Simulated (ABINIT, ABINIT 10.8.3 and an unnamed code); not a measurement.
# Sr2H6Os (Fm-3m): one GW calculation in two programs

Aim: repeat a many-body step on Sr2H6Os (Fm-3m) in a second program.

Program: ABINIT 10.8.3 and the unnamed code. Level of theory: PBEsol and many-body steps on it, plane waves. Results are calculated unless marked as measured.

**1. Set-up**

Symmetry: Fm-3m, No. 225, cubic system. Conventional cell: a = 7.625 Å, b = 7.625 Å, c = 7.625 Å, α = 90.00°, β = 90.00°, γ = 90.00°. Nearest to Sr lie 12 H at 2.70 Å. Nearest to H lie 1 Os at 1.72 Å and 4 H at 2.44 Å and 4 Sr at 2.70 Å. Os has 6 H at 1.72 Å nearest. Farther neighbours are not listed.

Coordinates:

```cif
data_structure
_symmetry_space_group_name_H-M 'P 1'
_symmetry_Int_Tables_number 1
_cell_length_a 5.3914
_cell_length_b 5.3914
_cell_length_c 5.3914
_cell_angle_alpha 60.000
_cell_angle_beta 60.000
_cell_angle_gamma 60.000
_cell_volume 110.81
loop_
_atom_site_label
_atom_site_type_symbol
_atom_site_fract_x
_atom_site_fract_y
_atom_site_fract_z
_atom_site_occupancy
Sr1 Sr 0.75000 0.75000 0.75000 1
Sr2 Sr 0.25000 0.25000 0.25000 1
H3 H 0.77385 0.77385 0.22615 1
H4 H 0.22615 0.77385 0.22615 1
H5 H 0.77385 0.22615 0.22615 1
H6 H 0.22615 0.22615 0.77385 1
H7 H 0.77385 0.22615 0.77385 1
H8 H 0.22615 0.77385 0.77385 1
Os9 Os 0.00000 0.00000 0.00000 1
```

The cell and positions are those that the Materials Project relaxed with its own functionals (PBE, PBE+U or r2SCAN), kept fixed. Spin-orbit coupling is left out unless a step names it.

**2. Empty states on the mesh, 2×2×2 mesh, 221 bands**

This step: ABINIT 10.8.3; DFT, PBEsol, plane waves, norm-conserving pseudopotentials.

The sums over transitions need many empty states on a uniform mesh; this step solves for them.

File run.abi:

```
acell 3*1.0 Angstrom
rprim 
  -0.000000000000 3.812277830000 3.812277830000
  3.812277830000 -0.000000000000 3.812277830000
  3.812277830000 3.812277830000 0.000000000000
ntypat 3
znucl 38 1 76
natom 9
typat 1 1 2 2 2 2 2 2 3
xred 
  0.750000000000 0.750000000000 0.750000000000
  0.250000000000 0.250000000000 0.250000000000
  0.773847590000 0.773847590000 0.226152410000
  0.226152410000 0.773847590000 0.226152410000
  0.773847590000 0.226152410000 0.226152410000
  0.226152410000 0.226152410000 0.773847590000
  0.773847590000 0.226152410000 0.773847590000
  0.226152410000 0.773847590000 0.773847590000
  0.000000000000 0.000000000000 0.000000000000
pp_dirpath "pseudos"
pseudos "Sr.upf, H.upf, Os.upf"
ecut 33
ngkpt 2 2 2
nshiftk 1
shiftk 0 0 0
kptopt 1
chksymbreak 0
iscf -2
irdden 1
istwfk *1
nband 221
nbdbuf 20
tolwfr 1e-09
nstep 60
prtvol 0
indata_prefix "in"
outdata_prefix "out"
tmpdata_prefix "tmp"
```

On the command line:

```
$ OMP_NUM_THREADS=1 mpirun -n 4 abinit run.abi > log
```

Numbers of over 12 decimals in the logs are rounded to 6 here.

Log:

```text
.Version 10.8.3 of ABINIT. v10.8.2 released Aug 2026.

 Symmetries : space group Fm -3 m (#225); Bravais cF (face-center cubic)
[... echo of the input left out ...]
== DATASET  1 ==================================================================
-   mpi_nproc: 4, omp_nthreads: 1 (-1 if OMP is not activated)
-    --> not optimal distribution: autoparal keyword recommended in input file <--

--- !DatasetInfo
iteration_state: {dtset: 1, }
dimensions: {natom: 9, nkpt: 3, mband: 221, nsppol: 1, nspinor: 1, nspden: 1, mpw: 6855, }
cutoff_energies: {ecut:  33.0, pawecutdg:  -1.0, }
[...]
2.83432    2.85071    2.85071    2.85071    2.87997    2.87997    2.87997    2.93690
   2.93690    2.93938    2.93938    2.93938    2.96486    2.98744    2.98744    2.98744
   2.99904    3.04010    3.04013    3.10122    3.10482
 prteigrs : prtvol=0 or 1, do not print more k-points.

== END DATASET(S) ==============================================================
================================================================================

 -outvars: echo values of variables after computation  --------
            nband         221
             nkpt           3
          spgroup         225
 [... the other variables as echoed above ...]

 Calculation completed.
```

Run time: 61 s. Hardware: 4 MPI ranks of Arm Neoverse V2, shared host; peak memory 0.42 GiB; 4 min of CPU time.

Numbers from this step:

```
gap                                                           : 2.319 eV
k of the valence top                                          : 0, 0, 0
k of the conduction bottom                                    : 0.5, 0.5, 0
least direct gap                                              : 2.383 eV
k points computed                                             : 3
lowest point of the top converged band, above the valence top : 70.4247 eV
```

On this mesh the gap is 2.319 eV.

The density comes from a self-consistent run that is not shown.

**3. Screening, 2×2×2 mesh, 94 bands, screening to 114.3 eV**

The RPA dielectric matrix is built and inverted for each q.

This step: RPA screening on PBEsol, plane waves, norm-conserving pseudopotentials.

run.abi, as its differences from that of step 2:

```diff
@@ -27,10 +27,11 @@
 chksymbreak 0
-iscf -2
-irdden 1
 istwfk *1
-nband 221
-nbdbuf 20
-tolwfr 1e-09
-nstep 60
-prtvol 0
+occopt 1
+irdwfk 1
+optdriver 3
+nband 94
+ecuteps 4.2
+inclvkb 2
+awtr 1
+symchi 1
 indata_prefix "in"
```

Log:

```text
.Version 10.8.3 of ABINIT. v10.8.2 released Aug 2026.

 Symmetries : space group Fm -3 m (#225); Bravais cF (face-center cubic)
[... echo of the input left out ...]
== DATASET  1 ==================================================================
-   mpi_nproc: 4, omp_nthreads: 1 (-1 if OMP is not activated)

--- !DatasetInfo
iteration_state: {dtset: 1, }
dimensions: {natom: 9, nkpt: 3, mband: 94, nsppol: 1, nspinor: 1, nspden: 1, mpw: 6855, }
cutoff_energies: {ecut:  33.0, pawecutdg:  -1.0, }
electrons: {nelect:   4.20000000E+01, charge:   0.00000000E+00, occopt:   1.00000000E+00, tsmear:   1.00000000E-02, }

 SCREENING: Calculation of the susceptibility and dielectric matrices

 Based on a program developped by R.W. Godby, V. Olevano, G. Onida, and L. Reining.
 Incorporated in ABINIT by V. Olevano, G.-M. Rignanese, and M. Torrent.
.Using double precision arithmetic ; gwpc =  8

[... cell and pseudopotentials left out ...]
--------------------------------------------------------------------------------

 ==== K-mesh for the wavefunctions ====
 Number of points in the irreducible wedge :     3
[... list of points left out ...]
 Together with 48 symmetry operations and time-reversal symmetry
 yields     8 points in the full Brillouin Zone.

 ==== Q-mesh for the screening function ====
 Number of points in the irreducible wedge :     3
[... list of points left out ...]
 Together with 48 symmetry operations and time-reversal symmetry
 yields     8 points in the full Brillouin Zone.

 setmesh: FFT mesh size selected  =    36x   36x   36
          total number of points  =        46656

 vcoul_init : cutoff-mode = AUXILIARY_FUNCTION
 q-points for optical limit:   1
     1)      0.000010    0.000020    0.000030

- screening: taking advantage of time-reversal symmetry
- Maximum band index for partially occupied states nbvw = 21
- Remaining bands to be divided among processors   nbcw = 73
- Number of bands treated by each node ~18

 Number of electrons calculated from density =   42.0000; Expected =   42.0000
 average of density, n =  0.056165
 r_s =    1.6199
 omega_plasma =   22.8607 [eV]

 calculating chi0 at frequencies [eV] :
  1    0.000000E+00    0.000000E+00
  2    0.000000E+00    2.286073E+01

--------------------------------------------------------------------------------
  q-point number  1        q = ( 0.000000, 0.000000, 0.000000) [r.l.u.]
--------------------------------------------------------------------------------
[... chi0 elements left out ...]
 For q-point:  0.000010 0.000020 0.000030
  dielectric constant =   4.3485
  dielectric constant without local fields =   5.3294

  Average fulfillment of the sum rule on Im[epsilon] for q-point    1 :     61.96  [%]
[... wings left out ...]
  q-point number  2        q = ( 0.500000, 0.000000, 0.000000) [r.l.u.]
--------------------------------------------------------------------------------
[... chi0 elements left out ...]
  Average fulfillment of the sum rule on Im[epsilon] for q-point    2 :     70.52  [%]

 [... 1 further q-points ...]
```

Wall time 12 s (4 MPI ranks); peak memory 1.2 GiB; 48 s of CPU time.

This step gave:

```
ε∞ with local fields, on this mesh, along the program's q direction : 4.348
the same without local fields                                       : 5.329
plasma frequency                                                    : 22.86 eV
plane waves in the screening matrix                                 : 331
```

Local fields lower ε∞ by 18 %. On a Γ-centred mesh this coarse the value itself is usually too large, while a short band sum pulls it down.

**4. ABINIT, norm-conserving, Godby-Needs plasmon pole**

The self-energy is evaluated for the states that the input lists, and the levels follow from it, in one-shot runs by the linearised quasiparticle equation.

This step: G0W0 on PBEsol, plane waves, norm-conserving pseudopotentials.

run.abi, as its differences from that of step 3:

```diff
@@ -30,8 +30,17 @@
 irdwfk 1
-optdriver 3
+optdriver 4
 nband 94
+gwcalctyp 0
+ecutsigx 33
+symsigma 1
+nkptgw 2
+kptgw 
+  0.0000000000 0.0000000000 0.0000000000
+  0.5000000000 0.5000000000 0.0000000000
+bdgw 
+  19 24
+  20 23
 ecuteps 4.2
-inclvkb 2
-awtr 1
-symchi 1
+irdscr 1
+ppmodel 1
 indata_prefix "in"
```

Log:

```text
.Version 10.8.3 of ABINIT. v10.8.2 released Aug 2026.

 Symmetries : space group Fm -3 m (#225); Bravais cF (face-center cubic)
[... echo of the input left out ...]
== DATASET  1 ==================================================================
-   mpi_nproc: 4, omp_nthreads: 1 (-1 if OMP is not activated)

--- !DatasetInfo
iteration_state: {dtset: 1, }
dimensions: {natom: 9, nkpt: 3, mband: 94, nsppol: 1, nspinor: 1, nspden: 1, mpw: 6855, }
cutoff_energies: {ecut:  33.0, pawecutdg:  -1.0, }
electrons: {nelect:   4.20000000E+01, charge:   0.00000000E+00, occopt:   1.00000000E+00, tsmear:   1.00000000E-02, }

 SIGMA: Calculation of the GW corrections

 Based on a program developped by R.W. Godby, V. Olevano, G. Onida, and L. Reining.
 Incorporated in ABINIT by V. Olevano, G.-M. Rignanese, and M. Torrent.
.Using double precision arithmetic ; gwpc =  8

[... cell and pseudopotentials left out ...]
--------------------------------------------------------------------------------

 ==== K-mesh for the wavefunctions ====
 Number of points in the irreducible wedge :     3
[... list of points left out ...]
 Together with 48 symmetry operations and time-reversal symmetry
 yields     8 points in the full Brillouin Zone.

 ==== Q-mesh for screening function ====
 Number of points in the irreducible wedge :     3
[... list of points left out ...]
 Together with 48 symmetry operations and time-reversal symmetry
 yields     8 points in the full Brillouin Zone.

 vcoul_init : cutoff-mode = AUXILIARY_FUNCTION
 q-points for optical limit:   1
     1)      0.000010    0.000020    0.000030
 setmesh: FFT mesh size selected  =    54x   54x   54
          total number of points  =       157464

 Number of electrons calculated from density =   42.0000; Expected =   42.0000
 average of density, n =  0.056165
 r_s =    1.6199
 omega_plasma =   22.8607 [eV]

 === KS Band Gaps ===
  >>>> For spin  1
   Minimum direct gap =   2.3825 [eV], located at k-point      :   0.5000  0.5000  0.0000
   Fundamental gap    =   2.3194 [eV], Top of valence bands at :   0.0000  0.0000  0.0000
                                       Bottom of conduction at :   0.5000  0.5000  0.0000
 SIGMA fundamental parameters:
 PLASMON POLE MODEL  1
 number of plane-waves for SigmaX                 6855
 number of plane-waves for SigmaC and W            331
 number of plane-waves for wavefunctions          6855
 number of bands                                    94
 number of independent spin polarizations            1
 number of spinorial components                      1
 number of k-points in IBZ                           3
 number of q-points in IBZ                           3
 number of symmetry operations                      48
 number of k-points in BZ                            8
 number of q-points in BZ                            8
 number of frequencies for dSigma/dE                 9
 frequency step for dSigma/dE [eV]                0.25
 number of omega for Sigma on real axis              0
 max omega for Sigma on real axis  [eV]           0.00
 zcut for avoiding poles [eV]                     0.10

 EPSILON^-1 parameters (SCR file):
 dimension of the eps^-1 matrix on file            331
 dimension of the eps^-1 matrix used               331
 number of plane-waves for wavefunctions          6855
 number of bands                                    94
 number of q-points in IBZ                           3
 number of frequencies                               2
 number of real frequencies                          1
 number of imag frequencies                          1

 matrix elements of self-energy operator (all in [eV])

 Perturbative Calculation

--- !SelfEnergy_ee
iteration_state: {dtset: 1, }
kpoint     : [   0.000,    0.000,    0.000, ]
spin       : 1
KS_gap     :    3.883
QP_gap     :    4.637
Delta_QP_KS:    0.754
data: !SigmaeeData |
     Band     E0 <VxcDFT>   SigX SigC(E0)      Z dSigC/dE  Sig(E)    E-E0       E
       19   5.036 -16.892 -19.628   3.157   0.797  -0.255 -16.556   0.336   5.372
       20   5.036 -16.892 -19.628   3.157   0.797  -0.255 -16.556   0.336   5.372
       21   5.036 -16.892 -19.628   3.157   0.797  -0.255 -16.556   0.336   5.372
       22   8.920  -8.754  -4.160  -3.305   0.845  -0.183  -7.665   1.090  10.009
       23   9.060 -12.841  -7.177  -3.506   0.828  -0.207 -11.053   1.787  10.848
       24   9.060 -12.841  -7.177  -3.506   0.828  -0.207 -11.053   1.787  10.848

--- !SelfEnergy_ee
iteration_state: {dtset: 1, }
kpoint     : [   0.500,    0.500,    0.000, ]
spin       : 1
KS_gap     :    2.382
QP_gap     :    3.501
Delta_QP_KS:    1.119
data: !SigmaeeData |
     Band     E0 <VxcDFT>   SigX SigC(E0)      Z dSigC/dE  Sig(E)    E-E0       E
       20   4.973 -16.775 -19.449   3.128   0.796  -0.256 -16.414   0.362   5.335
       21   4.973 -16.775 -19.449   3.128   0.796  -0.256 -16.414   0.362   5.335
       22   7.355 -12.473  -7.761  -2.936   0.834  -0.199 -10.992   1.481   8.836
       23   8.369  -9.944  -4.811  -3.451   0.842  -0.188  -8.528   1.416   9.784

== END DATASET(S) ==============================================================
================================================================================

 -outvars: echo values of variables after computation  --------
           etotal      0.0000000000E+00
            nband          94
             nkpt           3
          spgroup         225
 [... the other variables as echoed above ...]

 Calculation completed.
```

Run time: 7.1 s. Hardware: 4 MPI ranks; peak memory 1 GiB; 28 s of CPU time.

This step gave:

```
G0W0 gap on the points computed              : 3.464 eV
starting gap on the mesh                     : 2.319 eV
k of the valence top                         : 0, 0, 0
k of the conduction bottom                   : 0.5, 0.5, 0
Z at the valence top                         : 0.797
Z at the conduction bottom                   : 0.834
least direct G0W0 gap on the computed points : 3.501 eV
```

The gap on the mesh goes from 2.32 eV to 3.46 eV, a correction of +1.14 eV.

**5. Screening, 2×2×2 mesh, 94 bands, screening to 114.3 eV**

This step: RPA screening on PBEsol, plane waves, norm-conserving pseudopotentials.

run.abi, as its differences from that of step 4:

```diff
@@ -30,17 +30,14 @@
 irdwfk 1
-optdriver 4
+optdriver 3
 nband 94
-gwcalctyp 0
-ecutsigx 33
-symsigma 1
-nkptgw 2
-kptgw 
-  0.0000000000 0.0000000000 0.0000000000
-  0.5000000000 0.5000000000 0.0000000000
-bdgw 
-  19 24
-  20 23
 ecuteps 4.2
-irdscr 1
-ppmodel 1
+inclvkb 2
+awtr 1
+symchi 1
+gwcalctyp 2
+nfreqre 16
+freqremax 40 eV
+nfreqim 8
+spmeth 1
+nomegasf 120
 indata_prefix "in"
```

Log:

```text
.Version 10.8.3 of ABINIT. v10.8.2 released Aug 2026.

 Symmetries : space group Fm -3 m (#225); Bravais cF (face-center cubic)
[... echo of the input left out ...]
== DATASET  1 ==================================================================
-   mpi_nproc: 4, omp_nthreads: 1 (-1 if OMP is not activated)

--- !DatasetInfo
iteration_state: {dtset: 1, }
dimensions: {natom: 9, nkpt: 3, mband: 94, nsppol: 1, nspinor: 1, nspden: 1, mpw: 6855, }
cutoff_energies: {ecut:  33.0, pawecutdg:  -1.0, }
electrons: {nelect:   4.20000000E+01, charge:   0.00000000E+00, occopt:   1.00000000E+00, tsmear:   1.00000000E-02, }

 SCREENING: Calculation of the susceptibility and dielectric matrices

 Based on a program developped by R.W. Godby, V. Olevano, G. Onida, and L. Reining.
 Incorporated in ABINIT by V. Olevano, G.-M. Rignanese, and M. Torrent.
.Using double precision arithmetic ; gwpc =  8

[... cell and pseudopotentials left out ...]
--------------------------------------------------------------------------------

 ==== K-mesh for the wavefunctions ====
 Number of points in the irreducible wedge :     3
[... list of points left out ...]
 Together with 48 symmetry operations and time-reversal symmetry
 yields     8 points in the full Brillouin Zone.

 ==== Q-mesh for the screening function ====
 Number of points in the irreducible wedge :     3
[... list of points left out ...]
 Together with 48 symmetry operations and time-reversal symmetry
 yields     8 points in the full Brillouin Zone.

 setmesh: FFT mesh size selected  =    36x   36x   36
          total number of points  =        46656

 vcoul_init : cutoff-mode = AUXILIARY_FUNCTION
 q-points for optical limit:   1
     1)      0.000010    0.000020    0.000030

- screening: taking advantage of time-reversal symmetry
- Maximum band index for partially occupied states nbvw = 21
- Remaining bands to be divided among processors   nbcw = 73
- Number of bands treated by each node ~18

 Number of electrons calculated from density =   42.0000; Expected =   42.0000
 average of density, n =  0.056165
 r_s =    1.6199
 omega_plasma =   22.8607 [eV]

 calculating chi0 at frequencies [eV] :
  1    0.000000E+00    0.000000E+00
  2    2.666667E+00    0.000000E+00
  3    5.333333E+00    0.000000E+00
[...]
23    0.000000E+00    5.822231E+01
 24    0.000000E+00    8.197764E+01

--------------------------------------------------------------------------------
  q-point number  1        q = ( 0.000000, 0.000000, 0.000000) [r.l.u.]
--------------------------------------------------------------------------------
[... chi0 elements left out ...]
  [... further frequencies ...]

 No. of calculated frequencies >  15, stop printing
 For q-point:  0.000010 0.000020 0.000030
  dielectric constant =   4.3774
  dielectric constant without local fields =   5.3717

  Average fulfillment of the sum rule on Im[epsilon] for q-point    1 :     61.96  [%]
[... wings left out ...]
  q-point number  2        q = ( 0.500000, 0.000000, 0.000000) [r.l.u.]
--------------------------------------------------------------------------------
[... chi0 elements left out ...]
  [... further frequencies ...]

 No. of calculated frequencies >  15, stop printing
  Average fulfillment of the sum rule on Im[epsilon] for q-point    2 :     70.52  [%]

 [... 1 further q-points ...]
```

It took 16 s on 4 MPI ranks; peak memory 2 GiB.

Numbers from this step:

* ε∞ with local fields, on this mesh, along the program's q direction: 4.377
* the same without local fields: 5.372
* plasma frequency: 22.86 eV
* plane waves in the screening matrix: 331

(Continued in part 2 of 3.)

[Paths, hosts, dates, memory and timing lines, banners, echoed tables and standing remarks are left out of the program output.]

[Logs are printed without paths, hosts, clocks, repeated set-up lines and the standing remarks that a program may print on its own settings, such as how far it seeks lower states.]

[Runs of the session that timed out or met a known fault of the program may be left out.]

[Hosts, paths, dates, database ids (printed as entryN), source tags and the programs' standing remarks are cut or masked in the printed files.]

[G0W0 gaps are taken among the corrected bands and points alone; a level outside them can change the order at an edge.]

[Where the unnamed code stands beside ABINIT at settings called matched, ABINIT's density can come from a denser mesh and the files from another edition; pairs whose starting gaps differed by over 0.03 eV were left out, so agreement reads better than it is.]
